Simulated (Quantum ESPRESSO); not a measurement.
# LiTiTe2: magnetocrystalline anisotropy, part 2 of 2

Aim: the energy of LiTiTe2 with its moments along several crystal axes.

Quantum ESPRESSO 7.5; PBE; plane waves with PseudoDojo 0.4.1 SR PBE standard potentials, then spin–orbit coupling on the fully relativistic files of the same set.

So far: Starting point; Collinear run on scalar-relativistic files; One pass along [001] on 4×4×4; One pass along [100] on 4×4×4; One pass along [210] on 4×4×4.

**6. One pass along [001] on 8×8×8**

Level of this step: PBE; plane waves with PseudoDojo 0.4 FR PBE standard potentials, spin-orbit coupling in one pass at the collinear potential (force theorem) (Quantum ESPRESSO).

File pass.in:

```
&CONTROL
  calculation = 'nscf'
  prefix = 'pwscf'
  outdir = './tmp'
  pseudo_dir = './pseudo_fr'
  disk_io = 'low'
/
&SYSTEM
  ibrav = 0
  celldm(1) = 8
  nat = 4
  ntyp = 3
  ecutwfc = 71
  nbnd = 64
  occupations = 'smearing'
  smearing = 'fd'
  degauss = 0.00367493
  noncolin = .true.
  lspinorb = .true.
  lforcet = .true.
  starting_magnetization(1) = 0
  angle1(1) = 0
  angle2(1) = 0
  starting_magnetization(2) = 0.0833
  angle1(2) = 0
  angle2(2) = 0
  starting_magnetization(3) = 0
  angle1(3) = 0
  angle2(3) = 0
/
&ELECTRONS
  conv_thr = 8d-11
  electron_maxstep = 150
  mixing_beta = 0.3
  startingpot = 'file'
  startingwfc = 'random'
  diago_thr_init = 1d-09
  diago_full_acc = .true.
/
ATOMIC_SPECIES
Li      6.9400 Li.upf
Ti     47.8670 Ti.upf
Te    127.6000 Te.upf
CELL_PARAMETERS alat
   0.9453698703716    0.0000000000000    0.0000000000000
  -0.4726849351858    0.8187143237153    0.0000000000000
   0.0000000000000    0.0000000000000    1.6248214771622
ATOMIC_POSITIONS crystal
Li      0.0000000000    0.0000000000    0.5000000000
Ti      0.0000000000    0.0000000000    0.0000000000
Te      0.3333333300    0.6666666700    0.2386363500
Te      0.6666666700    0.3333333300    0.7613636500
K_POINTS automatic
8 8 8 0 0 0
```

Started as:

```console
> OMP_NUM_THREADS=1 mpirun -n 4 pw.x -nk 4 -in pass.in > pass.out
```

Numbers of over 12 decimals in the logs are rounded to 6 here.

What it wrote:

```text
     [... lines left out ...]
Program PWSCF v.7.5 starts
     [... lines left out ...]
     number of atoms/cell      =            4
     [... lines left out ...]
     number of electrons       =        47.00
     number of Kohn-Sham states=           64
     kinetic-energy cutoff     =      71.0000  Ry
     charge density cutoff     =     284.0000  Ry
     [... lines left out ...]
     Noncollinear calculation with spin-orbit
     [... lines left out ...]
     12 Sym. Ops., with inversion, found
     [... lines left out ...]
     number of k points=    65  Fermi-Dirac smearing, width (Ry)=  0.0037
     [... lines left out ...]
Spin angles Theta, Phi (degree) =   0.0000  0.0000
     [... lines left out ...]
 eband, Ef (eV) =   -777.573968        9.627499
     [... lines left out ...]
     the Fermi energy is     9.6275 ev
     (compare with:     9.5988 eV, computed in scf)
```

The job ended after 6.1 min (4 MPI ranks of Arm Neoverse V1, shared host; peak memory 1.3 GiB).

**7. One pass along [100] on 8×8×8**

Edit pass.in of step 6 so:

```diff
@@ -21,9 +21,9 @@
   starting_magnetization(1) = 0
-  angle1(1) = 0
+  angle1(1) = 90
   angle2(1) = 0
   starting_magnetization(2) = 0.0833
-  angle1(2) = 0
+  angle1(2) = 90
   angle2(2) = 0
   starting_magnetization(3) = 0
-  angle1(3) = 0
+  angle1(3) = 90
   angle2(3) = 0
```

What it wrote:

```text
     [... lines left out ...]
Program PWSCF v.7.5 starts
     [... lines left out ...]
     number of atoms/cell      =            4
     [... lines left out ...]
     number of electrons       =        47.00
     number of Kohn-Sham states=           64
     kinetic-energy cutoff     =      71.0000  Ry
     charge density cutoff     =     284.0000  Ry
     [... lines left out ...]
     Noncollinear calculation with spin-orbit
     [... lines left out ...]
      4 Sym. Ops., with inversion, found
     [... lines left out ...]
     number of k points=   150  Fermi-Dirac smearing, width (Ry)=  0.0037
     [... lines left out ...]
Spin angles Theta, Phi (degree) =  90.0000  0.0000
     [... lines left out ...]
     the Fermi energy is     9.6286 ev
     (compare with:     9.5988 eV, computed in scf)
```

Run time: 13 min. Hardware: 4 MPI ranks; peak memory 2.4 GiB; 53 min of CPU time.

**8. One pass along [210] on 8×8×8**

Edit pass.in of step 7 so:

```diff
@@ -22,9 +22,9 @@
   angle1(1) = 90
-  angle2(1) = 0
+  angle2(1) = 30
   starting_magnetization(2) = 0.0833
   angle1(2) = 90
-  angle2(2) = 0
+  angle2(2) = 30
   starting_magnetization(3) = 0
   angle1(3) = 90
-  angle2(3) = 0
+  angle2(3) = 30
 /
```

What it wrote:

```text
     [... lines left out ...]
Program PWSCF v.7.5 starts
     [... lines left out ...]
     number of atoms/cell      =            4
     [... lines left out ...]
     number of electrons       =        47.00
     number of Kohn-Sham states=           64
     kinetic-energy cutoff     =      71.0000  Ry
     charge density cutoff     =     284.0000  Ry
     [... lines left out ...]
     Noncollinear calculation with spin-orbit
     [... lines left out ...]
      4 Sym. Ops., with inversion, found
     [... lines left out ...]
     number of k points=   150  Fermi-Dirac smearing, width (Ry)=  0.0037
     [... lines left out ...]
Spin angles Theta, Phi (degree) =  90.0000 30.0000
     [... lines left out ...]
     the Fermi energy is     9.6286 ev
     (compare with:     9.5988 eV, computed in scf)
```

Wall time 13 min (4 MPI ranks); peak memory 2.4 GiB.

**9. The smearing term**

The sum of energies times occupations is what pw.x prints as eband (for fewer than 100 k points). With Fermi–Dirac smearing the quantity to compare holds −TS as well, computed here from the energies and weights in the run's XML file (meV a cell, from the first axis, mesh 8×8×8):

| axis | plain sum | −TS | free energy |
| --- | --- | --- | --- |
| [001] | 0.0000 | 0.0000 | 0.0000 |
| [100] | -0.8709 | 0.2195 | -0.6515 |
| [210] | -0.8709 | 0.2195 | -0.6515 |

**10. Side by side**

A pass yields neither state nor moment: for the force theorem these columns are the collinear run's. Anisotropy, by row:

| way | mesh | axis | state | energy less the first axis' (meV a primitive cell) | largest spin moment (μB) | CPU time (s) |
| --- | --- | --- | --- | --- | --- | --- |
| force theorem | 4x4x4 | [001] | ferromagnetic | 0 | 0.8219 | 331.3 |
| force theorem | 4x4x4 | [100] | ferromagnetic | -0.3066 | 0.8219 | 500.5 |
| force theorem | 4x4x4 | [210] | ferromagnetic | -0.3067 | 0.8219 | 496.1 |
| force theorem | 8x8x8 | [001] | ferromagnetic | 0 | 0.8219 | 1457 |
| force theorem | 8x8x8 | [100] | ferromagnetic | -0.6515 | 0.8219 | 3159 |
| force theorem | 8x8x8 | [210] | ferromagnetic | -0.6515 | 0.8219 | 3079 |

**11. What came out**

```
state                                         : ferromagnetic
largest spin moment                           : 0.822 μB
easy axis of those tried, on this mesh        : [210] and [100], alike
energy along [100] less [001] (force theorem) : -0.651 meV a primitive cell, -1.1 MJ/m³
```

**Reading.** On 8×8×8, leaving out the smearing term would shift a difference by 0.22 meV, against 0.65 meV for the largest. The axes [210] and [100] lie lowest and too near each other to be told apart. By the force theorem the difference for the second axis goes -0.31 meV on 4×4×4 and -0.65 meV on 8×8×8, so it has not settled with the mesh. Shape anisotropy is not included. The moments were started parallel in the primitive cell; if the crystal orders otherwise, its anisotropy is another. The cutoff lies under the 84 Ry that these files are usually run at.

[Logs and program files are shortened in this print: banners, set-up blocks, solver, clock and traceback lines can be left out without a mark of their own.]

[Logs are printed without paths, hosts, clocks, repeated set-up lines and the standing remarks that a program may print on its own settings, such as how far it seeks lower states.]

[Hosts, paths, dates, database ids (printed as entryN), source tags and the programs' standing remarks are cut or masked in the printed files.]

[Where a cell is said to come from a database of computed structures, the database is the Materials Project.]
